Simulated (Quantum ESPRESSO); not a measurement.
# Carriers in ScHO2, part 3 of 6

Aim: where do the bands of ScHO2 have their extrema, how heavy are electrons and holes, and what Seebeck coefficient follows?

Quantum ESPRESSO 7.5; DFT PBEsol, scalar-relativistic, plane waves, PseudoDojo norm-conserving pseudopotentials.

So far, gap on the ground-state mesh (eV): step 2 (a first look on a coarse mesh) 4.01; step 3 (relaxing the structure) 4.10. The relaxed cell has a = 3.194, c = 13.425 Å (conventional setting).

**4. Ground state**

The self-consistent density of the unstrained cell, on which its band runs build.

scf.in

```
 &control
    calculation='scf',
    prefix='x',
    outdir='./tmp',
    pseudo_dir='./pseudo',
    tprnfor=.true.,
    tstress=.true.,
 /
 &system
    ibrav=0,
    nat=4,
    ntyp=3,
    ecutwfc=84.0,
    occupations='fixed',
    nbnd=14,
 /
 &electrons
    conv_thr=1.0d-12,
    mixing_beta=0.7,
    electron_maxstep=100,
 /
ATOMIC_SPECIES
 Sc     44.9559  Sc.upf
 H       1.0080  H.upf
 O      15.9990  O.upf
CELL_PARAMETERS angstrom
     1.596890184    0.921964978    4.475086184
    -1.596890184    0.921964978    4.475086184
     0.000000000   -1.843929955    4.475086184
ATOMIC_POSITIONS crystal
 Sc     0.000000000   0.000000000   0.000000000
 H      0.500000000   0.500000000   0.500000000
 O      0.590020012   0.590020012   0.590020012
 O      0.409979988   0.409979988   0.409979988
K_POINTS automatic
 9 9 9 0 0 0
```

Command:

```sh
> OMP_NUM_THREADS=1 mpirun -n 4 pw.x -nk 4 -in scf.in > scf.out
```

Log:

```text
[banner, memory and clock lines left out]
Program PWSCF v.7.5

     Message from routine setup:
     using ibrav=0 with symmetry is DISCOURAGED, use correct ibrav instead

     G-vector sticks info

     bravais-lattice index     =            0
     lattice parameter (alat)  =       9.1464  a.u.
     unit-cell volume          =     266.7711 (a.u.)^3
     number of atoms/cell      =            4
     number of atomic types    =            3
     number of electrons       =        24.00
     number of Kohn-Sham states=           14
     kinetic-energy cutoff     =      84.0000  Ry
     charge density cutoff     =     336.0000  Ry
     scf convergence threshold =      1.0E-12
     mixing beta               =       0.7000
     number of iterations used =            8  plain     mixing
     Exchange-correlation= PBESOL
                           (   1   4  10   8   0   0   0)

     celldm(1)=   9.146445  celldm(2)=   0.000000  celldm(3)=   0.000000
     celldm(4)=   0.000000  celldm(5)=   0.000000  celldm(6)=   0.000000

     crystal axes: (cart. coord. in units of alat)
               a(1) = (   0.329930   0.190485   0.924587 )
               a(2) = (  -0.329930   0.190485   0.924587 )
               a(3) = (   0.000000  -0.380970   0.924587 )

     reciprocal axes: (cart. coord. in units 2 pi/alat)
               b(1) = (  1.515474  0.874959  0.360521 )
               b(2) = ( -1.515474  0.874959  0.360521 )
               b(3) = (  0.000000 -1.749918  0.360521 )

     PseudoPot. # 1 for Sc read from file:
     ./pseudo/Sc.upf
     Pseudo is Norm-conserving + core correction, Zval = 11.0
     Using radial grid of 1642 points,  6 beta functions with:
                l(1) =   0
                l(2) =   0
                l(3) =   1
                l(4) =   1
                l(5) =   2
                l(6) =   2

     PseudoPot. # 2 for H  read from file:
     ./pseudo/H.upf
     Pseudo is Norm-conserving, Zval =  1.0
     Using radial grid of 1180 points,  3 beta functions with:
                l(1) =   0
                l(2) =   0
                l(3) =   1

     PseudoPot. # 3 for O  read from file:
     ./pseudo/O.upf
     Pseudo is Norm-conserving + core correction, Zval =  6.0
     Using radial grid of  936 points,  5 beta functions with:
                l(1) =   0
                l(2) =   0
                l(3) =   1
                l(4) =   1
                l(5) =   2

     atomic species   valence    mass     pseudopotential
     Sc               11.00    44.95590     Sc( 1.00)
     H                 1.00     1.00800     H ( 1.00)
     O                 6.00    15.99900     O ( 1.00)

     12 Sym. Ops., with inversion, found

   Cartesian axes

     site n.     atom                  positions (alat units)
         1        Sc     tau(   1) = (   0.0000000   0.0000000   0.0000000  )
         2        H      tau(   2) = (   0.0000000   0.0000000   1.3868810  )
         3        O      tau(   3) = (  -0.0000000   0.0000000   1.6365751  )
         4        O      tau(   4) = (   0.0000000   0.0000000   1.1371869  )

     number of k points=    85
                       cart. coord. in units 2pi/alat
        k(    1) = (   0.0000000   0.0000000   0.0000000), wk =   0.0027435
        k(    2) = (   0.0000000  -0.1944354   0.0400579), wk =   0.0164609
        k(    3) = (   0.0000000  -0.3888707   0.0801158), wk =   0.0164609
        k(    4) = (   0.0000000  -0.5833061   0.1201737), wk =   0.0164609
        k(    5) = (   0.0000000  -0.7777415   0.1602316), wk =   0.0164609
        k(    6) = (  -0.1683860  -0.0972177   0.0801158), wk =   0.0164609
        k(    7) = (  -0.1683860  -0.2916531   0.1201737), wk =   0.0329218
        k(    8) = (  -0.1683860  -0.4860884   0.1602316), wk =   0.0329218
        k(    9) = (  -0.1683860  -0.6805238   0.2002896), wk =   0.0329218
        k(   10) = (  -0.1683860   0.8749592  -0.1201737), wk =   0.0329218
        k(   11) = (  -0.1683860   0.6805238  -0.0801158), wk =   0.0329218
        k(   12) = (  -0.1683860   0.4860884  -0.0400579), wk =   0.0329218
        k(   13) = (  -0.1683860   0.2916531  -0.0000000), wk =   0.0164609
        k(   14) = (  -0.3367719  -0.1944354   0.1602316), wk =   0.0164609
        k(   15) = (  -0.3367719  -0.3888707   0.2002896), wk =   0.0329218
        k(   16) = (  -0.3367719  -0.5833061   0.2403475), wk =   0.0329218
[...]
k(   78) = (   0.0000000   1.3610476   0.0801158), wk =   0.0164609
        k(   79) = (   0.0000000   1.1666122   0.1201737), wk =   0.0164609
        k(   80) = (  -0.1683860  -0.0972177   0.4406370), wk =   0.0164609
        k(   81) = (  -0.1683860   1.4582653   0.1201737), wk =   0.0329218
        k(   82) = (  -0.1683860   1.2638299   0.1602316), wk =   0.0329218
        k(   83) = (   1.1787018   0.6805238  -0.2002896), wk =   0.0164609
        k(   84) = (   0.0000000  -0.0000000   0.4806949), wk =   0.0054870
        k(   85) = (   0.0000000   1.5554830   0.1602316), wk =   0.0164609

     Dense  grid:    27781 G-vectors     FFT dimensions: (  54,  54,  54)

     Initial potential from superposition of free atoms

     starting charge      23.9975, renormalised to      24.0000
     Starting wfcs are   19 randomized atomic wfcs

     per-process dynamical memory:    46.4 Mb

     Self-consistent Calculation

     iteration #  1     ecut=    84.00 Ry     beta= 0.70
     Davidson diagonalization with overlap
     ethr =  1.00E-02,  avg # of iterations =  2.0

     total energy              =    -163.75863841 Ry
     estimated scf accuracy    <       0.91703441 Ry

     iteration #  2     ecut=    84.00 Ry     beta= 0.70
     Davidson diagonalization with overlap
     ethr =  3.82E-03,  avg # of iterations =  4.7

     total energy              =    -163.74943063 Ry
     estimated scf accuracy    <       2.02702653 Ry

     iteration #  3     ecut=    84.00 Ry     beta= 0.70
     Davidson diagonalization with overlap
     ethr =  3.82E-03,  avg # of iterations =  4.3

     total energy              =    -164.18919961 Ry
     estimated scf accuracy    <       0.03694151 Ry

     iteration #  4     ecut=    84.00 Ry     beta= 0.70
     Davidson diagonalization with overlap
     ethr =  1.54E-04,  avg # of iterations =  3.6

     total energy              =    -164.19343675 Ry
     estimated scf accuracy    <       0.01560747 Ry

     iteration #  5     ecut=    84.00 Ry     beta= 0.70
     Davidson diagonalization with overlap
     ethr =  6.50E-05,  avg # of iterations =  4.6

     total energy              =    -164.19836308 Ry
     estimated scf accuracy    <       0.00089107 Ry

[...]
k =-0.5052-0.2917 0.2403 (  3461 PWs)   bands (ev):

[...]
k =-0.5052-0.4861 0.2804 (  3470 PWs)   bands (ev):

[...]
k =-0.5052 1.0694-0.0401 (  3465 PWs)   bands (ev):

[...]
k =-0.5052 0.8750-0.0000 (  3473 PWs)   bands (ev):

[...]
k =-0.6735-0.3889 0.3205 (  3467 PWs)   bands (ev):

[...]
k =-0.6735 1.1666-0.0000 (  3468 PWs)   bands (ev):

[...]
k = 0.0000-0.0000 0.1202 (  3463 PWs)   bands (ev):

[...]
k = 0.0000-0.1944 0.1602 (  3468 PWs)   bands (ev):

[...]
k = 0.0000-0.3889 0.2003 (  3468 PWs)   bands (ev):

[...]
k = 0.0000-0.5833 0.2403 (  3479 PWs)   bands (ev):

[...]
k = 0.0000 0.9722-0.0801 (  3483 PWs)   bands (ev):

[...]
k = 0.0000 0.7777-0.0401 (  3482 PWs)   bands (ev):

[...]
k = 0.0000 0.5833-0.0000 (  3480 PWs)   bands (ev):

[...]
k = 0.0000 0.3889 0.0401 (  3464 PWs)   bands (ev):

[...]
k =-0.1684-0.0972 0.2003 (  3456 PWs)   bands (ev):

[...]
k =-0.1684-0.2917 0.2403 (  3468 PWs)   bands (ev):

[...]
k =-0.1684-0.4861 0.2804 (  3468 PWs)   bands (ev):

[...]
k =-0.1684 1.0694-0.0401 (  3478 PWs)   bands (ev):

[...]
k =-0.1684 0.8750-0.0000 (  3465 PWs)   bands (ev):

[...]
k =-0.1684 0.6805 0.0401 (  3480 PWs)   bands (ev):

[...]
k =-0.1684 0.4861 0.0801 (  3464 PWs)   bands (ev):

[...]
k =-0.3368-0.1944 0.2804 (  3457 PWs)   bands (ev):

[...]
k =-0.3368-0.3889 0.3205 (  3465 PWs)   bands (ev):

[...]
k =-0.3368 1.1666-0.0000 (  3468 PWs)   bands (ev):

[...]
k =-0.3368 0.9722 0.0401 (  3470 PWs)   bands (ev):

[...]
k =-0.3368 0.7777 0.0801 (  3467 PWs)   bands (ev):

[...]
k =-0.3368 0.5833 0.1202 (  3464 PWs)   bands (ev):

[...]
k =-0.5052-0.2917 0.3605 (  3450 PWs)   bands (ev):

[...]
k =-0.5052 1.2638 0.0401 (  3464 PWs)   bands (ev):

[...]
k =-0.5052 1.0694 0.0801 (  3469 PWs)   bands (ev):

[...]
k =-0.5052 0.8750 0.1202 (  3469 PWs)   bands (ev):

[...]
k =-0.5052 0.6805 0.1602 (  3475 PWs)   bands (ev):

[...]
k = 0.8419 0.4861-0.2804 (  3469 PWs)   bands (ev):

[...]
k = 0.8419 0.2917-0.2403 (  3468 PWs)   bands (ev):

[...]
k = 0.8419 0.0972-0.2003 (  3473 PWs)   bands (ev):

[...]
k = 0.6735 0.3889-0.2003 (  3476 PWs)   bands (ev):

[...]
k = 0.6735 0.1944-0.1602 (  3468 PWs)   bands (ev):

[...]
k = 0.5052 0.2917-0.1202 (  3464 PWs)   bands (ev):

[...]
k = 0.0000-0.0000 0.2403 (  3454 PWs)   bands (ev):

[...]
k = 0.0000-0.1944 0.2804 (  3463 PWs)   bands (ev):

[...]
k = 0.0000-0.3889 0.3205 (  3457 PWs)   bands (ev):

[...]
k = 0.0000 1.1666-0.0000 (  3477 PWs)   bands (ev):

[...]
k = 0.0000 0.9722 0.0401 (  3464 PWs)   bands (ev):

[...]
k = 0.0000 0.7777 0.0801 (  3472 PWs)   bands (ev):

[...]
k =-0.1684-0.0972 0.3205 (  3475 PWs)   bands (ev):

[...]
k =-0.1684-0.2917 0.3605 (  3463 PWs)   bands (ev):

[...]
k =-0.1684 1.2638 0.0401 (  3463 PWs)   bands (ev):

[...]
k =-0.1684 1.0694 0.0801 (  3464 PWs)   bands (ev):

[...]
k =-0.1684 0.8750 0.1202 (  3476 PWs)   bands (ev):

[...]
k =-0.3368-0.1944 0.4006 (  3456 PWs)   bands (ev):

[...]
k =-0.3368 1.3610 0.0801 (  3464 PWs)   bands (ev):

[...]
k =-0.3368 1.1666 0.1202 (  3470 PWs)   bands (ev):

[...]
k =-0.3368 0.9722 0.1602 (  3476 PWs)   bands (ev):

[...]
k = 1.0103 0.5833-0.2403 (  3460 PWs)   bands (ev):

[...]
k = 1.0103 0.3889-0.2003 (  3464 PWs)   bands (ev):

[...]
k = 0.8419 0.4861-0.1602 (  3466 PWs)   bands (ev):

[...]
k = 0.0000-0.0000 0.3605 (  3475 PWs)   bands (ev):

[...]
k = 0.0000-0.1944 0.4006 (  3454 PWs)   bands (ev):

[...]
k = 0.0000 1.3610 0.0801 (  3455 PWs)   bands (ev):

   -40.7222 -19.6066 -19.5432 -19.3157 -10.6216  -9.7917   0.9680   3.4919
[...]
k = 0.0000 1.1666 0.1202 (  3458 PWs)   bands (ev):

   -40.6988 -19.7828 -19.5207 -19.3545 -10.6780  -9.5091   0.8675   3.3578
[...]
k =-0.1684-0.0972 0.4406 (  3465 PWs)   bands (ev):

   -40.7427 -19.6505 -19.3513 -19.2815 -10.6886  -9.9283   1.1081   3.5246
[...]
k =-0.1684 1.4583 0.1202 (  3462 PWs)   bands (ev):

   -40.7284 -19.6128 -19.4869 -19.3126 -10.6218  -9.8557   1.0351   3.6345
     3.7496   4.1693   5.3367   5.6701  11.0484  11.4750

          k =-0.1684 1.2638 0.1602 (  3461 PWs)   bands (ev):

   -40.7065 -19.6829 -19.5500 -19.3659 -10.6725  -9.5833   0.8851   3.6865
     3.8907   4.1898   5.0178   5.3684  10.9545  11.6091

          k = 1.1787 0.6805-0.2003 (  3452 PWs)   bands (ev):

   -40.7222 -19.6049 -19.5447 -19.3159 -10.6408  -9.7743   0.9828   3.7611
     3.8292   4.0624   5.1603   5.6512  10.8712  11.7320

          k = 0.0000-0.0000 0.4807 (  3483 PWs)   bands (ev):

   -40.7507 -19.6738 -19.2678 -19.2678 -10.5983 -10.1202   1.4060   3.5584
     3.5584   3.6093   6.0656   6.0656  11.1702  11.1702

          k = 0.0000 1.5555 0.1602 (  3470 PWs)   bands (ev):

   -40.7427 -19.6523 -19.3512 -19.2814 -10.5373 -10.0988   1.3076   3.5657
     3.6264   3.7968   5.7568   5.9527  11.0821  11.3441

     highest occupied, lowest unoccupied level (ev):     6.1964   10.2917

!    total energy              =    -164.19844345 Ry
     estimated scf accuracy    <          2.7E-13 Ry

     The total energy is the sum of the following terms:
     one-electron contribution =     -65.28685340 Ry
     hartree contribution      =      43.58948746 Ry
     xc contribution           =     -33.40441944 Ry
     ewald contribution        =    -109.09665807 Ry

     convergence has been achieved in  14 iterations

     Forces acting on atoms (cartesian axes, Ry/au):

     atom    1 type  1   force =    -0.00000000    0.00000000   -0.00000000
     atom    2 type  2   force =     0.00000000    0.00000000    0.00000000
     atom    3 type  3   force =     0.00000000   -0.00000000    0.00001043
     atom    4 type  3   force =    -0.00000000    0.00000000   -0.00001043

     Total force =     0.000015     Total SCF correction =     0.000001

     Computing stress (Cartesian axis) and pressure

          total   stress  (Ry/bohr**3)                   (kbar)     P=       -0.28
  -0.00000204  -0.00000000  -0.00000000           -0.30       -0.00       -0.00
  -0.00000000  -0.00000204   0.00000000           -0.00       -0.30        0.00
  -0.00000000   0.00000000  -0.00000170           -0.00        0.00       -0.25

     XML data file, charge density, pseudopotentials, collected wavefunctions
```

Wall time 67 s (4 MPI ranks of Arm Neoverse V1, shared host); peak memory 0.1 GiB; 4.5 min of CPU time.

At this level the gap is 4.10 eV on the k-mesh of the self-consistent run, which can miss the band edges.

(Part 3 of 6 ends here.)

[Launcher and loader lines and one remark on files are left out of these logs.]

[Logs are printed without paths, hosts, clocks, repeated set-up lines and the standing remarks that a program may print on its own settings, such as how far it seeks lower states.]

[Hosts, paths, dates, database ids (printed as entryN), source tags and the programs' standing remarks are cut or masked in the printed files.]
